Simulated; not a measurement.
# NiO2 (P-3m1): the cell at rest, part 2 of 2

Aim: bring NiO2 (P-3m1) to small forces and stress, as phonons need.

DFT PBEsol, scalar-relativistic, plane waves, PAW.

So far. Step 2 (A coarse first look): The coarse mesh shows a gap of 1.01 eV and a pressure of -4.6 GPa.

**3. Bringing the structure to rest (continued)**

Electrostatic potential energy in the ac plane at fractional y = 0.333, with atoms of O within 0.2 Å of it. With pseudopotentials it is smooth inside the atoms' cores, unlike the true potential.

Ten even steps from '_' (-34 eV) to '@' (14 eV):
```
@@@@@@@@@@@@@@@@@@@@@@@@@@@@
@@@@@@@@@@@@@@@@@@@@@@@@@@@@
@@@@@@@@@@@@@@@@@@@@@@@@@@@@
@@@@@@@@@@@@@@@@%%####@@@@@@
@@@@@@@@@@@@@@##==::--++%%@@
@@@@@@@@@@@@##--______..==%%
@@@@@@@@%%%%++..________::##
%%%%%%%%%%%%++..________::**
%%%%%%%%%%%%**..________--##
####****######==..____::++##
**++++++**######++====**####
**++====++####%%%%%%%%%%%%##
**++====++##%%%%%%%%%%%%%%##
**++++++**##%%%%%%@@@@%%%%##
##******####%%%%%%@@%%%%%%%%
%%########%%%%@@@@@@@@@@%%%%
%%%%####%%%%%%@@@@@@@@@@@@%%
%%%%%%%%%%@@@@@@@@@@@@@@@@@@
@@@@%%%%@@@@@@@@@@@@@@@@@@@@
@@@@@@@@@@@@@@@@@@@@@@@@@@@@
@@@@@@@@@@@@@@@@@@@@@@@@@@@@
@@@@@@@@@@@@@@@@@@@@@@@@@@@@
@@@@@@@@@@@@@@@@@@@@@@@@@@@@
@@@@@@@@@@@@@@@@@@@@@@@@@@@@
@@@@@@@@@@@@@@@@@@@@@@@@@@@@
```
Columns run along a (2.8 Å; values clipped at the 3rd and 97th percentile), rows up along c (4.9 Å). Atoms in or near the plane, at fractional coordinates: O at (0.67, 0.69).

In this step the volume went from 10.44 to 10.92 Å³/atom.

**4. Relaxing to small forces for the phonons**

Phonons need a cell at rest on their own settings, so the relaxation is repeated with tight tolerances on forces and stress, using the mesh and the filling of the phonon run that follows.

input.yaml reads:

```yaml
crystal:
  lattice:
    - [2.7845257632, 0.0, 0.0]
    - [-1.3922628816, 2.4114700484, 0.0]
    - [0.0, 0.0, 4.8789135625]
  atoms:
    - { symbol: Ni, position: [0.0, 0.0, 0.5] }
    - { symbol: O, position: [0.6666666667, 0.3333333333, 0.6912080341] }
    - { symbol: O, position: [0.3333333333, 0.6666666667, 0.3087919659] }
kpoints:
  mp_grid: { grid: [12, 12, 6] }
hamiltonian:
  xc: pbesol
scf:
  occupations: { method: fixed }
output:
  forces: true
  stress: true
  eigenvalues: true
relax:
  adjacent_minimum: "off"
  f_tol: 0.001
  max_steps: 60
  cell: { stress_tol: 0.01 }
```

The run is started by

```bash
> dft run input.yaml --threads 4 --pin off --max-ram 7168MiB --backend cpu --events-out ev --progress --plain --runs-dir out
```

Numbers of over 12 decimals in the logs are rounded to 6 here.

Output:

```text
[...]
Crystal: 3 atoms, lattice volume = 32.761 Å³
Basis set: ecut = 420 eV, 653 PW (Γ), exchange–correlation on 40×40×72 points (8 copies of the dense FFT grid, shifted against one another)
Bands: 19, of which v1, the nominal top of the filled ones, is band 15 counted from 1 (14 counted from 0)
Symmetry: 12 space group operations
[...]
k-points: 100 of 864
[...]
k-point 99: bands = [... 11 lower, 3.4400, 4.6079, 5.6386, 5.6386, 8.0397, 8.0397, 20.0229, 21.3850]
--- Relaxed structure (11 steps of the walk, 11 accepted, 7 SCFs on fresh bases) ---
[...]
cell:  # Å, volume = 33.0309 Å³
    - [2.784293, 0.0, 0]
    - [-1.392147, 2.411269, 0]
    - [0, 0, 4.919941]
  atoms:
    - { symbol: Ni, position: [0, 0, 0.500000] }
    - { symbol: O, position: [0.666667, 0.333333, 0.689652] }
    - { symbol: O, position: [0.333333, 0.666667, 0.310348] }
[key lines of the parts left out:]
SCF converged after 7 iterations
Free energy (F): -6923.841306 eV
Fermi energy:    6.420586 eV
P = ⅓ Tr σ = 0.0038 GPa (0.038 kbar)
```

It took 77 s on 4 threads of Arm Neoverse N1, shared host; peak memory 0.38 GiB.

The steps of the relaxation:

```
step  energy less that of the first step (eV)  largest force component (eV/Å)  pressure (GPa)  volume (Å³)
   1                                   0.0000                          0.0010            0.01        32.76
   2                                   0.0001                          0.0006            0.01        32.78
   3                                   0.0002                          0.0001            0.00        32.80
  4*                                   0.0000                          0.0001            0.01        32.80
   5                                   0.0003                          0.0008            0.00        32.85
   6                                   0.0003                          0.0004            0.00        32.86
  7*                                  -0.0001                          0.0005            0.01        32.86
   8                                   0.0002                          0.0005           -0.01        32.92
   9                                   0.0001                          0.0001            0.00        32.91
 10*                                  -0.0001                          0.0001            0.01        32.91
  11                                   0.0001                          0.0004            0.00        32.94
 12*                                  -0.0001                          0.0004            0.01        32.94
  13                                   0.0000                          0.0003            0.01        32.97
 14*                                  -0.0001                          0.0003            0.01        32.97
  15                                   0.0001                          0.0001            0.00        33.00
 16*                                  -0.0001                          0.0001            0.01        33.00
  17                                   0.0000                          0.0000            0.00        33.03
 18*                                  -0.0002                          0.0000            0.00        33.03
```

Relaxation steps marked * repeat the geometry before them on a plane-wave basis chosen anew for their cell, so energy and pressure can jump there.

The run keeps the 12 symmetry operations that it works with, so distortions that break them were not tested.

```
conventional cell, symmetrised  before  after  change
                         a (Å)   2.785  2.784  -0.0 %
                         b (Å)   2.785  2.784  -0.0 %
                         c (Å)   4.879  4.920  +0.8 %
              volume (Å³/atom)   10.92  11.01  +0.8 %
```

The relaxed structure:

```xyz
3
Lattice="2.7843 0.0000 0.0000 -1.3921 2.4113 0.0000 0.0000 0.0000 4.9199" Properties=species:S:1:pos:R:3 pbc="T T T"
Ni    0.0000    0.0000    2.4600
O     1.3921    0.8038    3.3930
O     0.0000    1.6075    1.5269
```

This step gave:

| Quantity | Value |
| --- | --- |
| pressure | 0.003829 GPa |
| gap on the k-mesh | 1.052 eV |
| volume per atom | 11.01 Å³ |
| direct gap on mesh | 1.289 eV |

The largest force component left is 0.019 meV/Å and the pressure is 0.004 GPa, within the tolerances set. The cell now holds 11.01 Å³/atom.

**5. What came out**

| Property | Result |
| --- | --- |
| space group after relaxation (within 0.01 Å) | P-3m1 |
| lattice constant a | 2.784 Å |
| lattice constant b | 2.784 Å |
| lattice constant c | 4.920 Å |
| volume per atom | 11.0 Å³ |
| gap on the k-mesh | 1.05 eV |

In words: The largest force component left is 0.019 meV/Å and the pressure is 0.004 GPa, within the tolerances set. The cell now holds 11.01 Å³/atom. The relaxation keeps the symmetry of its start, so it says nothing on stability against lower symmetry.

[Logs are printed without paths, hosts, clocks, repeated set-up lines and the standing remarks that a program may print on its own settings, such as how far it seeks lower states.]

[Hosts, paths, dates, database ids (printed as entryN), source tags and the programs' standing remarks are cut or masked in the printed files.]
